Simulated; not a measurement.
# Charge state 0 of Cd_Si in Si3N4 (P6_3/m)

Aim: the structure, spin and electronic states of Cd_Si in Si3N4 (P6_3/m) with charge 0. The model is a cell of 126 host atoms with 1 Si taken out and 1 Cd put in.

Calculated with an electronic-structure code; plane-wave PAW DFT, PBEsol; relaxation and single points of a defect supercell.

## Step 1: The structure

The cell holds 126 atoms: 53 Si, 72 N and 1 Cd. Cell: a = 13.206 Å, b = 13.206 Å, c = 8.731 Å, α = 90.0°, β = 90.0°, γ = 120.0°. It derives from Si3N4 (space group P6_3/m). Nearest the centre at fractional (0.353, 0.473, 0.583): Cd44 at 0.00 Å, N62 at 1.73 Å, N113 at 1.74 Å, N71 at 1.74 Å, N67 at 1.74 Å, Si86 at 2.91 Å, Si2 at 2.91 Å, Si56 at 3.00 Å.

Known beforehand: the electronic dielectric constant, (4.29, 4.29, 4.37), and the static one, (8.29, 8.29, 8.25), from a response run on this crystal (DFPT, PBEsol) at that run's own cell.

The cell's shortest repeat is 8.7 Å.

## Step 2: Geometry, PBEsol

Random displacements of about 0.05 Å break the site symmetry at the start, so that the relaxation can reach a distorted minimum if there is one. Forces are taken at one point at (¼, ¼, ¼).

A first try with fixed occupations did not converge (94 cycles in all, 2 min). This run has a Fermi–Dirac width of 0.01 eV.

Input file q0.relax_smeared/input.yaml:

```yaml
crystal:
  lattice:
    - [11.43668588, 6.60297367, 0.0]
    - [-11.43668588, 6.60297367, 0.0]
    - [0.0, 0.0, 2.91025578]
  atoms:
    - { symbol: Si, position: [0.01950046, 0.80655545, 0.75] }
    - { symbol: Si, position: [0.3528338, 0.47322211, 0.75] }
    - { symbol: Si, position: [0.68616713, 0.13988878, 0.75] }
    - { symbol: Si, position: [0.21294502, 0.01950046, 0.25] }
    - { symbol: Si, position: [0.54627835, 0.68616713, 0.25] }
    - { symbol: Si, position: [0.87961168, 0.3528338, 0.25] }
    - { symbol: Si, position: [0.13988878, 0.45372165, 0.25] }
    - { symbol: Si, position: [0.47322211, 0.12038832, 0.25] }
    - { symbol: Si, position: [0.80655545, 0.78705498, 0.25] }
    - { symbol: Si, position: [0.19344455, 0.21294502, 0.75] }
    - { symbol: Si, position: [0.52677789, 0.87961168, 0.75] }
    - { symbol: Si, position: [0.86011122, 0.54627835, 0.75] }
    - { symbol: Si, position: [0.12038832, 0.6471662, 0.75] }
    - { symbol: Si, position: [0.45372165, 0.31383287, 0.75] }
    - { symbol: Si, position: [0.78705498, 0.98049954, 0.75] }
    - { symbol: Si, position: [0.31383287, 0.86011122, 0.25] }
    - { symbol: Si, position: [0.6471662, 0.52677789, 0.25] }
    - { symbol: Si, position: [0.98049954, 0.19344455, 0.25] }
    - { symbol: "N", position: [0.0, 0.66666667, 0.75] }
    - { symbol: "N", position: [0.33333333, 0.33333333, 0.75] }
    - { symbol: "N", position: [0.66666667, 0.0, 0.75] }
    - { symbol: "N", position: [0.0, 0.33333333, 0.25] }
    - { symbol: "N", position: [0.33333333, 0.0, 0.25] }
    - { symbol: "N", position: [0.66666667, 0.66666667, 0.25] }
    - { symbol: "N", position: [0.21345843, 0.45653274, 0.75] }
    - { symbol: "N", position: [0.54679176, 0.12319941, 0.75] }
    - { symbol: "N", position: [0.8801251, 0.78986608, 0.75] }
    - { symbol: "N", position: [0.09025902, 0.8801251, 0.25] }
    - { symbol: "N", position: [0.42359235, 0.54679176, 0.25] }
    - { symbol: "N", position: [0.75692569, 0.21345843, 0.25] }
    - { symbol: "N", position: [0.12319941, 0.57640765, 0.25] }
    - { symbol: "N", position: [0.45653274, 0.24307431, 0.25] }
    - { symbol: "N", position: [0.78986608, 0.90974098, 0.25] }
    - { symbol: "N", position: [0.21013392, 0.09025902, 0.75] }
    - { symbol: "N", position: [0.54346726, 0.75692569, 0.75] }
    - { symbol: "N", position: [0.87680059, 0.42359235, 0.75] }
    - { symbol: "N", position: [0.1198749, 0.21013392, 0.25] }
    - { symbol: "N", position: [0.45320824, 0.87680059, 0.25] }
    - { symbol: "N", position: [0.78654157, 0.54346726, 0.25] }
    - { symbol: "N", position: [0.24307431, 0.78654157, 0.75] }
    - { symbol: "N", position: [0.57640765, 0.45320824, 0.75] }
    - { symbol: "N", position: [0.90974098, 0.1198749, 0.75] }
  supercell: [1, 1, 3]
  defects: [{ substitution: { at: 43, symbol: Cd } }]
basis:
  ecutwfc: 420
  xc_grid: 2
hamiltonian:
  xc: pbesol
  pseudopotentials: { kind: paw, paw: { folder: soft_1 }, xc_functional: pbe }
kpoints:
  mp_grid: { grid: [1, 1, 1], shift: [0.25, 0.25, 0.25] }
scf:
  occupations: { method: fermi_dirac, width: 0.01 }
  max_iter: 80
output:
  forces: true
  charged_corrections: { epsilon: [4.29, 4.29, 4.37], static_epsilon: [8.29, 8.29, 8.25] }
relax:
  f_tol: 0.02
  max_steps: 80
  random_displacement: { amplitude: 0.05, seed: 8742 }
checkpoint:
  write: "../q0.relax_smeared.run"
  compress: false
  write_wavefunctions: true
  write_every: 100000
```

Started as:

```
> dft run input.yaml --threads 8 --pin off --max-ram 15073MiB --backend cpu --events-out ev --progress --plain --runs-dir out
```

Numbers of over 12 decimals in the logs are rounded to 6 here.

The program printed:

```text
[... repeated set-up lines and file paths are left out, and long positions are rounded to six places ...]
Engine: dft, aarch64-unknown-linux-gnu
Pseudopotentials: kind: paw
Pseudopotential: Si, paw, valence charge 4, recommended cutoff 420 eV (normal), soft_1/Si.paw
Pseudopotential: N, paw, valence charge 5, recommended cutoff 420 eV (normal), soft_1/N.paw
Pseudopotential: Cd, paw, valence charge 20, recommended cutoff 420 eV (normal), soft_1/Cd.paw
Functional definition: PBEsol
  exchange = pbesol_x
  correlation = pbesol_c
Crystal: 126 atoms, lattice volume = 1318.628 Å³
Basis set: ecut = 420 eV, 25805 PW (Γ), exchange–correlation on 180×180×120 points (8 copies of the dense FFT grid, shifted against one another)
Bands: 422, of which v1, the nominal top of the filled ones, is band 296 counted from 1 (295 counted from 0)
Symmetry: 1 space group operations
k-points: 1
Non-local potential: Si, projectors of the file, l = 0: 2, l = 1: 2, l = 2: 1
Non-local potential: N, projectors of the file, l = 0: 2, l = 1: 2, l = 2: 1
Non-local potential: Cd, projectors of the file, l = 0: 3, l = 1: 2, l = 2: 2, l = 3: 1
PAW form: soft (Blöchl's): semilocal exchange-correlation on the pseudo side does not see the compensation charge
PAW frozen core: Si, regenerated for the run's functional, and the local potential with it (the file was generated under x = pbe(κ = 0.804, μ = 0.219515), c = pbe(β = 0.066725))
PAW frozen core: N, regenerated for the run's functional, and the local potential with it (the file was generated under x = pbe(κ = 0.804, μ = 0.219515), c = pbe(β = 0.066725))
PAW frozen core: Cd, regenerated for the run's functional, and the local potential with it (the file was generated under x = pbe(κ = 0.804, μ = 0.219515), c = pbe(β = 0.066725))
PAW one-centre angular grid: Si, 110 points (default); XC on 64 Gauss nodes
PAW one-centre angular grid: N, 110 points (default); XC on 64 Gauss nodes
PAW one-centre angular grid: Cd, 590 points (default); XC on 64 Gauss nodes
Initial density: superposition of atomic densities (chi_scale 0.1, normalization cell, long waves kept (reshape's long-wave potential 0.54 eV rms))
Initial wavefunctions: pseudopotential atomic-orbital guess
Functional: x = pbesol(κ = 0.804, μ = 0.123457), c = pbesol(β = 0.046)
SCF iter   1: F=—  HF=-68609.108555 eV  |F-HF|=—  |Δ(HF+E_count)|=         —  Δρ=1.48e-1  dr2=3.33e2  ethr=3.10e-3  ⟨swp⟩=6.0  Hψ=1905  notcnv=0  defer=59
preconditioner: auto → LDOS  [insulator: Δε(μ)=0.067 eV  Ē_g=15.351 eV  σ=0.010 eV  W_gap=0.93  n_scr=294 (ndim 8)  ℏωp=24.7 eV  f_vac=0.011  D(μ)=12.93/eV (n_scr^D=56)  ε∞_Penn≈3.6  β→1.0]
SCF iter   2: F=—  HF=-68734.783280 eV  |F-HF|=—  |Δ(HF+E_count)|=    1.26e2  Δρ=2.61e-1  dr2=2.64e3  ethr=3.10e-3  ⟨swp⟩=7.0  Hψ=1385  notcnv=0  defer=113  recentre
SCF iter   3: F=—  HF=-68518.082458 eV  |F-HF|=—  |Δ(HF+E_count)|=    2.17e2  Δρ=5.21e-2  dr2=5.41e1  ethr=3.10e-3  ⟨swp⟩=4.0  Hψ=1091  notcnv=0  defer=108
SCF iter   4: F=—  HF=-68508.832172 eV  |F-HF|=—  |Δ(HF+E_count)|=    9.25e0  Δρ=1.52e-2  dr2=2.82e0  ethr=3.10e-3  ⟨swp⟩=3.0  Hψ=788  notcnv=0  defer=121
SCF iter   5: F=—  HF=-68509.668255 eV  |F-HF|=—  |Δ(HF+E_count)|=   8.36e-1  Δρ=2.32e-2  dr2=1.33e1  ethr=4.76e-4  ⟨swp⟩=3.0  Hψ=791  notcnv=0  defer=121  recentre
SCF iter   6: F=—  HF=-68508.180130 eV  |F-HF|=—  |Δ(HF+E_count)|=    1.49e0  Δρ=6.47e-3  dr2=5.01e-1  ethr=4.76e-4  ⟨swp⟩=6.0  Hψ=1102  notcnv=0  defer=119
SCF iter   7: F=—  HF=-68508.101106 eV  |F-HF|=—  |Δ(HF+E_count)|=   7.90e-2  Δρ=2.59e-3  dr2=1.24e-1  ethr=8.47e-5  ⟨swp⟩=5.0  Hψ=616  notcnv=0  defer=119
SCF iter   8: F=—  HF=-68508.080556 eV  |F-HF|=—  |Δ(HF+E_count)|=   2.05e-2  Δρ=9.70e-4  dr2=1.20e-2  ethr=2.10e-5  ⟨swp⟩=7.0  Hψ=559  notcnv=0  defer=119
SCF iter   9: F=—  HF=-68508.079018 eV  |F-HF|=—  |Δ(HF+E_count)|=   1.54e-3  Δρ=7.94e-4  dr2=4.21e-3  ethr=2.03e-6  ⟨swp⟩=2.0  Hψ=787  notcnv=0  defer=119
SCF iter  10: F=—  HF=-68508.078358 eV  |F-HF|=—  |Δ(HF+E_count)|=   6.60e-4  Δρ=7.52e-4  dr2=3.95e-3  ethr=7.11e-7  ⟨swp⟩=2.0  Hψ=598  notcnv=0  defer=119
SCF iter  11: F=—  HF=-68508.078058 eV  |F-HF|=—  |Δ(HF+E_count)|=   3.00e-4  Δρ=2.77e-4  dr2=1.16e-3  ethr=6.66e-7  ⟨swp⟩=1.0  Hψ=303  notcnv=0  defer=119
SCF iter  12: F=—  HF=-68508.077952 eV  |F-HF|=—  |Δ(HF+E_count)|=   1.06e-4  Δρ=1.83e-4  dr2=5.13e-4  ethr=1.95e-7  ⟨swp⟩=2.0  Hψ=304  notcnv=0  defer=119
SCF iter  13: F=—  HF=-68508.077893 eV  |F-HF|=—  |Δ(HF+E_count)|=   5.86e-5  Δρ=1.23e-4  dr2=2.39e-4  ethr=8.67e-8  ⟨swp⟩=2.0  Hψ=523  notcnv=0  defer=119
SCF iter  14: F=—  HF=-68508.077870 eV  |F-HF|=—  |Δ(HF+E_count)|=   2.30e-5  Δρ=8.90e-5  dr2=1.38e-4  ethr=4.04e-8  ⟨swp⟩=2.0  Hψ=523  notcnv=0  defer=119
SCF iter  15: F=—  HF=-68508.077858 eV  |F-HF|=—  |Δ(HF+E_count)|=   1.24e-5  Δρ=5.40e-5  dr2=6.09e-5  ethr=2.34e-8  ⟨swp⟩=2.0  Hψ=523  notcnv=0  defer=119
SCF iter  16: F=—  HF=-68508.077853 eV  |F-HF|=—  |Δ(HF+E_count)|=   4.62e-6  Δρ=3.48e-5  dr2=2.53e-5  ethr=1.03e-8  ⟨swp⟩=2.0  Hψ=305  notcnv=0  defer=119
SCF iter  17: F=—  HF=-68508.077851 eV  |F-HF|=—  |Δ(HF+E_count)|=   2.23e-6  Δρ=2.46e-5  dr2=1.39e-5  ethr=4.28e-9  ⟨swp⟩=2.0  Hψ=305  notcnv=0  defer=119
SCF iter  18: F=-68508.077843 eV  HF=-68508.077850 eV  |F-HF|=7.41e-6  |Δ(HF+E_count)|=   8.12e-7  Δρ=1.88e-5  dr2=8.22e-6  ethr=1.69e-9  ⟨swp⟩=3.0  Hψ=1004  notcnv=0
SCF 1 converged in 18 iterations: F = -68508.077843 eV  dr2 = 8.22e-6
  greatest PAW one-centre occupation: 1.001 electrons in one spin orbital (limit 2), on the Cd atom at site 43 (counted from 0), in its partial waves of l = 0
relax step   1: F+E_penalty+E_count = -68508.07784255 eV  Δ(F+E_penalty+E_count) = +0.000e0 eV  max|allowed force component| = 1.069e1 eV/Å  Δτ_max = 0.0000 Å  (18 SCF iters, dr2 threshold 1.00e-5 eV, accepted)
[... the SCF cycles and remarks between the steps are left out from here to the last step ...]
relax step   2: F+E_penalty+E_count = -68515.26390428 eV  Δ(F+E_penalty+E_count) = -7.186e0 eV  max|allowed force component| = 4.276e0 eV/Å  Δτ_max = 0.1660 Å  (13 SCF iters, dr2 threshold 1.00e-4 eV, accepted)
relax step   3: F+E_penalty+E_count = -68518.13946723 eV  Δ(F+E_penalty+E_count) = -2.876e0 eV  max|allowed force component| = 5.506e-1 eV/Å  Δτ_max = 0.1791 Å  (15 SCF iters, dr2 threshold 1.00e-4 eV, accepted)
relax step   4: F+E_penalty+E_count = -68518.18905493 eV  Δ(F+E_penalty+E_count) = -4.959e-2 eV  max|allowed force component| = 5.404e-1 eV/Å  Δτ_max = 0.1226 Å  (14 SCF iters, dr2 threshold 1.89e-5 eV, accepted)
relax step   5: F+E_penalty+E_count = -68518.24045302 eV  Δ(F+E_penalty+E_count) = -5.140e-2 eV  max|allowed force component| = 8.184e-2 eV/Å  Δτ_max = 0.0928 Å  (16 SCF iters, dr2 threshold 1.83e-5 eV, accepted)
relax step   6: F+E_penalty+E_count = -68518.24693038 eV  Δ(F+E_penalty+E_count) = -6.477e-3 eV  max|allowed force component| = 6.636e-2 eV/Å  Δτ_max = 0.0576 Å  (14 SCF iters, dr2 threshold 4.19e-7 eV, accepted)
relax step   7: F+E_penalty+E_count = -68518.24815681 eV  Δ(F+E_penalty+E_count) = -1.226e-3 eV  max|allowed force component| = 5.944e-2 eV/Å  Δτ_max = 0.0170 Å  (14 SCF iters, accepted)
relax step   8: F+E_penalty+E_count = -68518.24902370 eV  Δ(F+E_penalty+E_count) = -8.669e-4 eV  max|allowed force component| = 1.127e-2 eV/Å  Δτ_max = 0.0087 Å  (9 SCF iters, dr2 threshold 2.32e-6 eV, accepted)
iter 1 solved again at ethr=3.11e-10 eV; its pass at ethr=3.10e-3 eV (dr2=1.84e-6 eV) is discarded
SCF iter   1: F=—  HF=-68518.249273 eV  |F-HF|=—  |Δ(HF+E_count)|=         —  Δρ=9.47e-6  dr2=1.83e-6  ethr=3.11e-10  ⟨swp⟩=1.0  Hψ=1173  notcnv=0  defer=120
SCF iter   2: F=—  HF=-68518.249025 eV  |F-HF|=—  |Δ(HF+E_count)|=   2.48e-4  Δρ=7.31e-6  dr2=9.98e-7  ethr=3.09e-10  ⟨swp⟩=2.0  Hψ=594  notcnv=0  defer=120
SCF iter   3: F=—  HF=-68518.249025 eV  |F-HF|=—  |Δ(HF+E_count)|=   2.51e-8  Δρ=9.29e-6  dr2=1.57e-6  ethr=1.69e-10  ⟨swp⟩=2.0  Hψ=524  notcnv=0  defer=120
SCF iter   4: F=—  HF=-68518.249025 eV  |F-HF|=—  |Δ(HF+E_count)|=   9.61e-8  Δρ=4.35e-6  dr2=3.00e-7  ethr=1.69e-10  ⟨swp⟩=2.0  Hψ=524  notcnv=0  defer=120
SCF iter   5: F=—  HF=-68518.249025 eV  |F-HF|=—  |Δ(HF+E_count)|=   2.19e-8  Δρ=3.70e-6  dr2=2.97e-7  ethr=5.06e-11  ⟨swp⟩=2.0  Hψ=524  notcnv=0  defer=120
SCF iter   6: F=—  HF=-68518.249025 eV  |F-HF|=—  |Δ(HF+E_count)|=   1.16e-8  Δρ=2.71e-6  dr2=1.81e-7  ethr=5.01e-11  ⟨swp⟩=1.0  Hψ=302  notcnv=0  defer=120
SCF iter   7: F=-68518.249025 eV  HF=-68518.249025 eV  |F-HF|=6.78e-8  |Δ(HF+E_count)|=   1.09e-8  Δρ=1.86e-6  dr2=7.62e-8  ethr=1.69e-11  ⟨swp⟩=2.0  Hψ=1024  notcnv=0
SCF 9 converged in 7 iterations: F = -68518.249025 eV  dr2 = 7.62e-8
relax step   9: F+E_penalty+E_count = -68518.24902503 eV  Δ(F+E_penalty+E_count) = -1.326e-6 eV  max|allowed force component| = 1.047e-2 eV/Å  Δτ_max = 0.0000 Å  (7 SCF iters, accepted)
NSCF: frozen V_eff on 1 k-points
the band table was solved once a step of the walk had ended and its energy, with any forces and stress, was formed, with the checks that follow a solve (2010 applications of the Hamiltonian). They found nothing against the state; [...]
SCF converged after 7 iterations
Free energy (F): -68518.249025 eV
Harris-Foulkes:  -68518.249025 eV  (|F-HF|=6.78e-8)
Internal energy: -68518.228979 eV  (E = F + TS)
E sigma→0 (E₀):  -68518.239002 eV
Entropy (-TS):   -0.020046 eV (-0.159 meV/atom)
Fermi energy:    8.096099 eV
--- Per-component energies (eV) ---
  E_band       = 61.588910
  E_kinetic    = 12364.164666
  E_local      = -23008.489043  (includes V_loc(G=0)·N_el)
  E_nonlocal   = 3782.051989
  E_hartree    = 8680.004354
  E_xc         = -7478.155846
  E_vxc        = -8285.192946  (∫ρ·V_xc dr)
  E_paw        = -39326.863205  (= ΣΔE_a)
  E_vpaw       = -2151.023785  (= ΣTr[D̂ρ^β])
  E_aug_tail   = 0.065133  (compensation charges beyond the density's cutoff)
  E_ewald      = -23535.044820
  E_core_change = 4.037793  (= ΣΔE_core)
  E_smearing   = -0.020046  (= −TS)
  E_closure    = 0.000000  (closes the sum)
  Σ components = -68518.249025   (vs F -68518.249025, Δ=0.00e0)
--- Forces (eV/Å), atoms counted from 1 ---
  atom   1  Si    -0.00140544    -0.00193304     0.00062417
  atom   2  Si     0.00148785    -0.00643518    -0.00021046
  [... 41 atoms left out ...]
  atom  44  Cd     0.00340787    -0.00017423    -0.00293413
  [... 2 atoms left out ...]
  atom  47  Si    -0.00087703     0.00462782     0.00195541
  [... 4 atoms left out ...]
  atom  52  Si    -0.00509400    -0.00005680     0.00165479
  [... 3 atoms left out ...]
  atom  56  Si    -0.00838639    -0.00712898    -0.00142339
  [... 5 atoms left out ...]
  atom  62  N     -0.00177193    -0.00016527    -0.00410007
  [... 4 atoms left out ...]
  atom  67  N      0.00005051    -0.00473684     0.00021406
  [... 3 atoms left out ...]
  atom  71  N     -0.00113700     0.00241384     0.00673924
  [... 14 atoms left out ...]
  atom  86  Si     0.00036341     0.00300128     0.00993870
  [... 26 atoms left out ...]
  atom 113  N     -0.00006238     0.00480484    -0.00423253
  [... 13 atoms left out ...]
  max |Σ_I F_I| component: 1.01e-4 eV/Å
--- Band table (eV) ---
  k-point 0: bands = ["-92.1934", "-53.3399", "-53.3088", "-53.2931", [... 414 left out ...] "17.2771", "17.3058", "17.3532", "17.3672"]
--- Relaxed structure (9 steps of the walk, 9 accepted, 0 SCFs on fresh bases) ---
  F+E_penalty+E_count = -68518.24902503 eV   max|allowed force component| = 1.047e-2 eV/Å
  atoms:
    - { symbol: Si, position: [0.019333, 0.805896, 0.248602] }
    - { symbol: Si, position: [0.353048, 0.476194, 0.247833] }
    [... 41 atoms left out ...]
    - { symbol: Cd, position: [0.356459, 0.476368, 0.584013] }
    [... 2 atoms left out ...]
    - { symbol: Si, position: [0.553529, 0.692939, 0.411603] }
    [... 4 atoms left out ...]
    - { symbol: Si, position: [0.187792, 0.202792, 0.583294] }
    [... 3 atoms left out ...]
    - { symbol: Si, position: [0.457843, 0.309971, 0.583377] }
    [... 5 atoms left out ...]
    - { symbol: N, position: [0.329272, 0.307590, 0.582375] }
    [... 4 atoms left out ...]
    - { symbol: N, position: [0.186770, 0.444561, 0.583294] }
    [... 3 atoms left out ...]
    - { symbol: N, position: [0.439449, 0.558991, 0.387606] }
    [... 14 atoms left out ...]
    - { symbol: Si, position: [0.352841, 0.475999, 0.919192] }
    [... 26 atoms left out ...]
    - { symbol: N, position: [0.439379, 0.559481, 0.779729] }
    [... 13 atoms left out ...]
```

Run time: 4.1 min. Hardware: 8 threads of Arm Neoverse V1, shared host; peak memory 3.3 GiB.

Step by step:

```csv
step,energy less that of the first step (eV),largest force component (eV/Å)
1,0.0000,10.6943
2,-7.1861,4.2762
3,-10.0616,0.5506
4,-10.1112,0.5404
5,-10.1626,0.0818
6,-10.1691,0.0664
7,-10.1703,0.0594
8,-10.1712,0.0113
9,-10.1712,0.0105
```

The atoms that moved most (Å, from the sites as typed, ahead of the random displacement):

```csv
atom,dx,dy,dz,length
N113,0.036,0.188,0.259,0.322
N71,0.042,0.185,-0.254,0.317
N62,0.248,-0.197,-0.009,0.317
N67,-0.168,-0.255,-0.001,0.305
N76,0.015,-0.166,0.000,0.167
N119,0.007,0.136,0.029,0.139
N35,0.006,0.134,-0.032,0.138
Si52,0.052,-0.104,-0.001,0.116
```

The largest force component ends at 0.0105 eV/Å, within the tolerance of 0.02 eV/Å. The energy fell by 10.17 eV, counted from the randomly displaced start.

Neighbours of Cd44 at the end:

```csv
atom,distance (Å)
N113,2.030
N71,2.034
N67,2.063
N62,2.073
Si86,2.927
Si2,2.935
N83,3.073
Si56,3.092
Si89,3.122
Si47,3.127
```

(Part 1 of 2 ends here.)

[Logs are printed without paths, hosts, clocks, repeated set-up lines and the standing remarks that a program may print on its own settings, such as how far it seeks lower states.]

[Hosts, paths, dates, database ids (printed as entryN), source tags and the programs' standing remarks are cut or masked in the printed files.]

[A defect's name tells the site on which it was built; relaxed atoms can leave that site.]

[For some hosts the program warned that the k-mesh of the response run may be too coarse for force constants and the static dielectric constant; such warnings are not shown here.]
